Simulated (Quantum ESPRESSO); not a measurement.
## Cr2CuO4: which magnetic order is lowest

Does Cr2CuO4 prefer parallel or opposed moments?

Calculated with Quantum ESPRESSO 7.5; PBE with U = 3.5 eV on Cr d and U = 6 eV on Cu d (ortho-atomic projectors); plane waves with GBRV 1.5 PBE potentials, no spin-orbit coupling.

**1. Set-up**

Symmetry: I4_1/amd, No. 141, tetragonal system. The conventional cell has a = 6.029 Å, b = 6.029 Å, c = 7.780 Å, α = 90.00°, β = 90.00°, γ = 90.00°. Nearest to Cr lie 6 O at 1.99 Å. Cu has 4 O at 1.96 Å nearest. Nearest to O lie 1 Cu at 1.96 Å and 3 Cr at 1.99 Å. Farther neighbours and most contacts between anions are not listed.

The cell comes from the Crystallography Open Database.

**2. Run 1 (ferro ++++++)**

The signs are those of the starting moments on the seeded atoms, the atoms that are given a moment.

Input file pw.in:

```
&CONTROL
  calculation = 'scf'
  prefix = 'pwscf'
  outdir = './tmp'
  pseudo_dir = './pseudo'
  disk_io = 'nowf'
/
&SYSTEM
  ibrav = 0
  celldm(1) = 8
  nat = 14
  ntyp = 3
  ecutwfc = 40
  ecutrho = 280
  nbnd = 97
  occupations = 'smearing'
  smearing = 'fd'
  degauss = 0.00734986
  nspin = 2
  starting_magnetization(1) = 0.2143
  starting_magnetization(2) = 0.0526
  starting_magnetization(3) = 0
/
&ELECTRONS
  conv_thr = 2.8d-08
  electron_maxstep = 150
  mixing_beta = 0.3
/
ATOMIC_SPECIES
Cr     51.9961 cr_pbe_v1.5.uspp.F.UPF
Cu     63.5460 cu_pbe_v1.2.uspp.F.UPF
O      15.9990 o_pbe_v1.2.uspp.F.UPF
CELL_PARAMETERS alat
  -0.7120369929707    0.7120369929707    0.9189147604641
   0.7120369929707   -0.7120369929707    0.9189147604641
   0.7120369929707    0.7120369929707   -0.9189147604641
ATOMIC_POSITIONS crystal
Cr      0.8750000000    0.1250000000    0.7500000000
Cr      0.8750000000    0.6250000000    0.7500000000
Cr      0.3750000000    0.1250000000    0.2500000000
Cr      0.8750000000    0.1250000000    0.2500000000
Cu      0.5000000000    0.5000000000    0.0000000000
Cu      0.2500000000    0.7500000000    0.5000000000
O       0.6636700000    0.3787400000    0.2849300000
O       0.1287400000    0.3438100000    0.2150700000
O       0.0938100000    0.3787400000    0.7150700000
O       0.1287400000    0.9136700000    0.7849300000
O       0.0863300000    0.8712600000    0.2150700000
O       0.6212600000    0.3363300000    0.7150700000
O       0.6561900000    0.8712600000    0.7849300000
O       0.6212600000    0.9061900000    0.2849300000
K_POINTS automatic
6 6 6 0 0 0
HUBBARD {ortho-atomic}
U Cr-3d 3.5000
U Cu-3d 6.0000
```

The run is started by

```console
$ OMP_NUM_THREADS=1 mpirun -n 8 pw.x -nk 8 -in pw.in > pw.out
```

The program printed:

```text
Program PWSCF v.7.5 starts

     Message from routine setup:
     using ibrav=0 with symmetry is DISCOURAGED, use correct ibrav instead

     K-points division:     npool     =       8
     Subspace diagonalization in iterative solution of the eigenvalue problem:

     G-vector sticks info
     --------------------
     sticks:   dense  smooth     PW     G-vecs:    dense   smooth      PW
     Sum        2645    1501    487                75511    32577    6061

     Using Slab Decomposition

     bravais-lattice index     =            0
     lattice parameter (alat)  =       8.0000  a.u.
     unit-cell volume          =     954.1360 (a.u.)^3
     number of atoms/cell      =           14
     number of atomic types    =            3
     number of electrons       =       142.00
     number of Kohn-Sham states=           97
     kinetic-energy cutoff     =      40.0000  Ry
     charge density cutoff     =     280.0000  Ry
     scf convergence threshold =      2.8E-08
     mixing beta               =       0.3000
     number of iterations used =            8  plain     mixing
     Exchange-correlation= SLA  PW   PBE  PBE
                           (   1   4   3   4   0   0   0)
     Hubbard projectors: ortho-atomic
     Hubbard parameters of DFT+U (Dudarev formulation) in eV:
     U(Cr-3d) =  3.5000
     U(Cu-3d) =  6.0000

     Internal variables: lda_plus_u =T, lda_plus_u_kind = 0

     Internal variables: orbital_resolved =F, hub_pot_fix =F, apply_U = F

     celldm(1)=   8.000000  celldm(2)=   0.000000  celldm(3)=   0.000000
     celldm(4)=   0.000000  celldm(5)=   0.000000  celldm(6)=   0.000000

     crystal axes: (cart. coord. in units of alat)
               a(1) = (  -0.712037   0.712037   0.918915 )
               a(2) = (   0.712037  -0.712037   0.918915 )
               a(3) = (   0.712037   0.712037  -0.918915 )

     reciprocal axes: (cart. coord. in units 2 pi/alat)
               b(1) = (  0.000000  0.702211  0.544120 )
               b(2) = (  0.702211  0.000000  0.544120 )
               b(3) = (  0.702211  0.702211  0.000000 )

     PseudoPot. # 1 for Cr read from file:
     cr_pbe_v1.5.uspp.F.UPF
     Pseudo is Ultrasoft + core correction, Zval = 14.0
     Generated by new atomic code, or converted to UPF format
     Using radial grid of  857 points,  6 beta functions with:
                l(1) =   0
                l(2) =   0
                l(3) =   1
                l(4) =   1
                l(5) =   2
                l(6) =   2
     Q(r) pseudized with  8 coefficients,  rinner =    0.950   0.950   0.950
                                                       0.950   0.950

     PseudoPot. # 2 for Cu read from file:
     cu_pbe_v1.2.uspp.F.UPF
     Pseudo is Ultrasoft + core correction, Zval = 19.0
     Generated by new atomic code, or converted to UPF format
     Using radial grid of  867 points,  6 beta functions with:
                l(1) =   0
                l(2) =   0
                l(3) =   1
                l(4) =   1
                l(5) =   2
                l(6) =   2
     Q(r) pseudized with  8 coefficients,  rinner =    1.150   1.150   1.150
                                                       1.150   1.150

     PseudoPot. # 3 for O  read from file:
     o_pbe_v1.2.uspp.F.UPF
     Pseudo is Ultrasoft + core correction, Zval =  6.0
     Generated by new atomic code, or converted to UPF format
     Using radial grid of  737 points,  5 beta functions with:
                l(1) =   0
                l(2) =   0
                l(3) =   1
                l(4) =   1
                l(5) =   2
     Q(r) pseudized with  8 coefficients,  rinner =    0.900   0.900   0.900
                                                       0.900   0.900

     atomic species   valence    mass     pseudopotential
     Cr               14.00    51.99610     Cr( 1.00)
     Cu               19.00    63.54600     Cu( 1.00)
     O                 6.00    15.99900     O ( 1.00)

     Starting magnetic structure
     atomic species   magnetization
     Cr              0.214
     Cu              0.053
     O               0.000

     16 Sym. Ops., with inversion, found ( 8 have fractional translation)

   Cartesian axes

     site n.     atom                  positions (alat units)
         1        Cr     tau(   1) = (  -0.0000000   1.0680555   0.2297287  )
         2        Cr     tau(   2) = (   0.3560185   0.7120370   0.6891861  )
         3        Cr     tau(   3) = (   0.0000000   0.3560185   0.2297287  )
         4        Cr     tau(   4) = (  -0.3560185   0.7120370   0.6891861  )
         5        Cu     tau(   5) = (   0.0000000   0.0000000   0.9189148  )
         6        Cu     tau(   6) = (   0.7120370  -0.0000000   0.4594574  )
         7        O      tau(   7) = (   0.0000000   0.4057614   0.6960596  )
         8        O      tau(   8) = (   0.3062756  -0.0000000   0.2366022  )
         9        O      tau(   9) = (   0.7120370   0.3062756  -0.2228552  )
        10        O      tau(  10) = (   1.1177984  -0.0000000   0.2366022  )
        11        O      tau(  11) = (   0.7120370  -0.4057614   0.6823126  )
        12        O      tau(  12) = (   0.3062756   0.7120370   0.2228552  )
        13        O      tau(  13) = (   0.7120370   0.4057614   0.6823126  )
        14        O      tau(  14) = (   0.4057614   0.0000000   1.1417700  )

     number of k points=    30  Fermi-Dirac smearing, width (Ry)=  0.0073
                       cart. coord. in units 2pi/alat
        k(    1) = (   0.0000000   0.0000000   0.0000000), wk =   0.0046296
        k(    2) = (   0.1170351   0.1170351   0.0000000), wk =   0.0185185
        k(    3) = (   0.2340702   0.2340702   0.0000000), wk =   0.0185185
        k(    4) = (  -0.3511054  -0.3511054   0.0000000), wk =   0.0092593
        k(    5) = (   0.1170351   0.0000000   0.0906867), wk =   0.0370370
        [... 25 further k-points ...]

     Dense  grid:    75511 G-vectors     FFT dimensions: (  60,  60,  60)

     Smooth grid:    32577 G-vectors     FFT dimensions: (  48,  48,  48)

     Check: negative core charge=   -0.000007
     Generating pointlists ...
     new r_m :   0.1935 (alat units)  1.5476 (a.u.) for type    1
     new r_m :   0.1910 (alat units)  1.5277 (a.u.) for type    2
     new r_m :   0.1910 (alat units)  1.5277 (a.u.) for type    3

     Initial potential from superposition of free atoms

     starting charge     135.9999, renormalised to     142.0000

     STARTING HUBBARD OCCUPATIONS:

     =================== HUBBARD OCCUPATIONS ===================
[...]
Tr[ns(  5)] (up, down, total) =   5.00000  3.00000  8.00000
     Atomic magnetic moment for atom   5 =   2.00000
     [... lines left out ...]
     ------------------------ ATOM    6 ------------------------
     Tr[ns(  6)] (up, down, total) =   5.00000  3.00000  8.00000
     Atomic magnetic moment for atom   6 =   2.00000
     [... lines left out ...]
     Number of occupied Hubbard levels =   29.6000

     Atomic wfc used for Hubbard projectors are orthogonalized

     Starting wfcs are   98 randomized atomic wfcs

     Self-consistent Calculation

     iteration #  1     ecut=    40.00 Ry     beta= 0.30
     Davidson diagonalization with overlap
     ethr =  1.00E-02,  avg # of iterations =  5.5

     =================== HUBBARD OCCUPATIONS ===================
     ------------------------ ATOM    1 ------------------------
     Tr[ns(  1)] (up, down, total) =   3.47566  0.38324  3.85890
     Atomic magnetic moment for atom   1 =   3.09242
     [... lines left out ...]
     ------------------------ ATOM    2 ------------------------
     Tr[ns(  2)] (up, down, total) =   3.47566  0.38324  3.85890
     Atomic magnetic moment for atom   2 =   3.09242
     [... lines left out ...]
     ------------------------ ATOM    3 ------------------------
     Tr[ns(  3)] (up, down, total) =   3.47566  0.38324  3.85890
     Atomic magnetic moment for atom   3 =   3.09242
     [... lines left out ...]
     ------------------------ ATOM    4 ------------------------
     Tr[ns(  4)] (up, down, total) =   3.47566  0.38324  3.85890
     Atomic magnetic moment for atom   4 =   3.09242
     [... lines left out ...]
     ------------------------ ATOM    5 ------------------------
     Tr[ns(  5)] (up, down, total) =   4.71351  3.13215  7.84566
     Atomic magnetic moment for atom   5 =   1.58137
     [... lines left out ...]
     ------------------------ ATOM    6 ------------------------
     Tr[ns(  6)] (up, down, total) =   4.71351  3.13215  7.84566
     Atomic magnetic moment for atom   6 =   1.58137
     [... lines left out ...]
     Number of occupied Hubbard levels =   31.1269

     negative rho (up, down):  0.000E+00 4.784E-03

     total energy              =   -1764.12446207 Ry
     estimated scf accuracy    <      10.75310638 Ry

     total magnetization       =    15.55 Bohr mag/cell
     absolute magnetization    =    15.98 Bohr mag/cell

     iteration #  2     ecut=    40.00 Ry     beta= 0.30
     Davidson diagonalization with overlap
     ethr =  7.57E-03,  avg # of iterations =  3.0

     negative rho (up, down):  0.000E+00 7.862E-03

     total energy              =   -1766.98120950 Ry
     estimated scf accuracy    <       6.05754751 Ry

     total magnetization       =    10.00 Bohr mag/cell
     absolute magnetization    =    11.43 Bohr mag/cell

     iteration #  3     ecut=    40.00 Ry     beta= 0.30
     Davidson diagonalization with overlap
     ethr =  4.27E-03,  avg # of iterations =  1.6

     negative rho (up, down):  0.000E+00 1.052E-02

     total energy              =   -1767.43101389 Ry
     estimated scf accuracy    <       0.51460154 Ry

     total magnetization       =    13.57 Bohr mag/cell
     absolute magnetization    =    14.05 Bohr mag/cell

     [... further iterations left out ...]

     iteration # 12     ecut=    40.00 Ry     beta= 0.30
     Davidson diagonalization with overlap
     ethr =  5.13E-09,  avg # of iterations =  2.1

     negative rho (up, down):  0.000E+00 2.154E-02

     total energy              =   -1767.62315280 Ry
     estimated scf accuracy    <       0.00000178 Ry

     total magnetization       =    13.99 Bohr mag/cell
     absolute magnetization    =    14.32 Bohr mag/cell

     iteration # 13     ecut=    40.00 Ry     beta= 0.30
     Davidson diagonalization with overlap
     ethr =  1.25E-09,  avg # of iterations =  2.3

     negative rho (up, down):  0.000E+00 2.154E-02

     total energy              =   -1767.62315375 Ry
     estimated scf accuracy    <       0.00000016 Ry

     total magnetization       =    13.99 Bohr mag/cell
     absolute magnetization    =    14.32 Bohr mag/cell

     iteration # 14     ecut=    40.00 Ry     beta= 0.30
     Davidson diagonalization with overlap
     ethr =  1.15E-10,  avg # of iterations =  3.1

     negative rho (up, down):  0.000E+00 2.154E-02

     total energy              =   -1767.62315406 Ry
     estimated scf accuracy    <       0.00000008 Ry

     total magnetization       =    13.99 Bohr mag/cell
     absolute magnetization    =    14.32 Bohr mag/cell

     iteration # 15     ecut=    40.00 Ry     beta= 0.30
     Davidson diagonalization with overlap
     ethr =  5.63E-11,  avg # of iterations =  2.0

     negative rho (up, down):  0.000E+00 2.154E-02

     Magnetic moment per site  (integrated on atomic sphere of radius R)
     atom   1 (R=0.193)  charge= 10.9137  magn=  2.4995
     atom   2 (R=0.193)  charge= 10.9137  magn=  2.4995
     atom   3 (R=0.193)  charge= 10.9137  magn=  2.4995
     atom   4 (R=0.193)  charge= 10.9137  magn=  2.4995
     atom   5 (R=0.191)  charge= 16.3939  magn=  0.7869
     atom   6 (R=0.191)  charge= 16.3939  magn=  0.7869
     atom   7 (R=0.191)  charge=  5.4672  magn=  0.0196
     atom   8 (R=0.191)  charge=  5.4672  magn=  0.0196
     atom   9 (R=0.191)  charge=  5.4672  magn=  0.0196
     atom  10 (R=0.191)  charge=  5.4672  magn=  0.0196
     atom  11 (R=0.191)  charge=  5.4672  magn=  0.0196
     atom  12 (R=0.191)  charge=  5.4672  magn=  0.0196
     atom  13 (R=0.191)  charge=  5.4672  magn=  0.0196
     atom  14 (R=0.191)  charge=  5.4672  magn=  0.0196

     End of self-consistent calculation

     =================== HUBBARD OCCUPATIONS ===================
     ------------------------ ATOM    1 ------------------------
     Tr[ns(  1)] (up, down, total) =   3.58957  0.55918  4.14875
     Atomic magnetic moment for atom   1 =   3.03040
     [... lines left out ...]
     ------------------------ ATOM    2 ------------------------
     Tr[ns(  2)] (up, down, total) =   3.58957  0.55918  4.14875
     Atomic magnetic moment for atom   2 =   3.03040
     [... lines left out ...]
     ------------------------ ATOM    3 ------------------------
     Tr[ns(  3)] (up, down, total) =   3.58957  0.55918  4.14875
     Atomic magnetic moment for atom   3 =   3.03040
     [... lines left out ...]
     ------------------------ ATOM    4 ------------------------
     Tr[ns(  4)] (up, down, total) =   3.58957  0.55918  4.14875
     Atomic magnetic moment for atom   4 =   3.03040
     [... lines left out ...]
     ------------------------ ATOM    5 ------------------------
     Tr[ns(  5)] (up, down, total) =   4.94834  4.15504  9.10338
     Atomic magnetic moment for atom   5 =   0.79330
     [... lines left out ...]
     ------------------------ ATOM    6 ------------------------
     Tr[ns(  6)] (up, down, total) =   4.94834  4.15504  9.10338
     Atomic magnetic moment for atom   6 =   0.79330
     [... lines left out ...]
     Number of occupied Hubbard levels =   34.8017

     [... lines left out ...]
     the Fermi energy is    11.4261 ev

!    total energy              =   -1767.62315430 Ry
     estimated scf accuracy    <          6.4E-09 Ry
     smearing contrib. (-TS)   =      -0.00045294 Ry
     internal energy E=F+TS    =   -1767.62270135 Ry

     The total energy is F=E-TS. E is the sum of the following terms:
     one-electron contribution =   -1022.57980309 Ry
     hartree contribution      =     586.18636748 Ry
     xc contribution           =    -226.71954975 Ry
     ewald contribution        =   -1105.09947664 Ry
     Hubbard energy            =       0.58976065 Ry

     total magnetization       =    13.99 Bohr mag/cell
     absolute magnetization    =    14.32 Bohr mag/cell

     convergence has been achieved in  15 iterations

=------------------------------------------------------------------------------=
   JOB DONE.
=------------------------------------------------------------------------------=
```

The job ended after 4.1 min (8 MPI ranks of Arm Neoverse N1, shared host; peak memory 1.7 GiB).

Spin moment in the atom's sphere by atom:

| atom | spin moment in the atom's sphere (μB) |
| --- | --- |
| Cr1 | 2.50 |
| Cr2 | 2.50 |
| Cr3 | 2.50 |
| Cr4 | 2.50 |
| Cu5 | 0.79 |
| Cu6 | 0.79 |
| O7 | 0.02 |
| O8 | 0.02 |
| O9 | 0.02 |
| O10 | 0.02 |
| O11 | 0.02 |
| O12 | 0.02 |
| O13 | 0.02 |
| O14 | 0.02 |

This step gave:

```
smearing term TS       : 0.006163 eV
magnetization          : 13.99 μB
absolute magnetization : 14.32 μB
final state            : ferromagnetic
```

(Continued in part 2 of 3.)

[Logs and program files are shortened in this print: banners, set-up blocks, solver, clock and traceback lines can be left out without a mark of their own.]

[Logs are printed without paths, hosts, clocks, repeated set-up lines and the standing remarks that a program may print on its own settings, such as how far it seeks lower states.]

[Hosts, paths, dates, database ids (printed as entryN), source tags and the programs' standing remarks are cut or masked in the printed files.]

[Where a cell is said to come from a database of computed structures, the database is the Materials Project.]
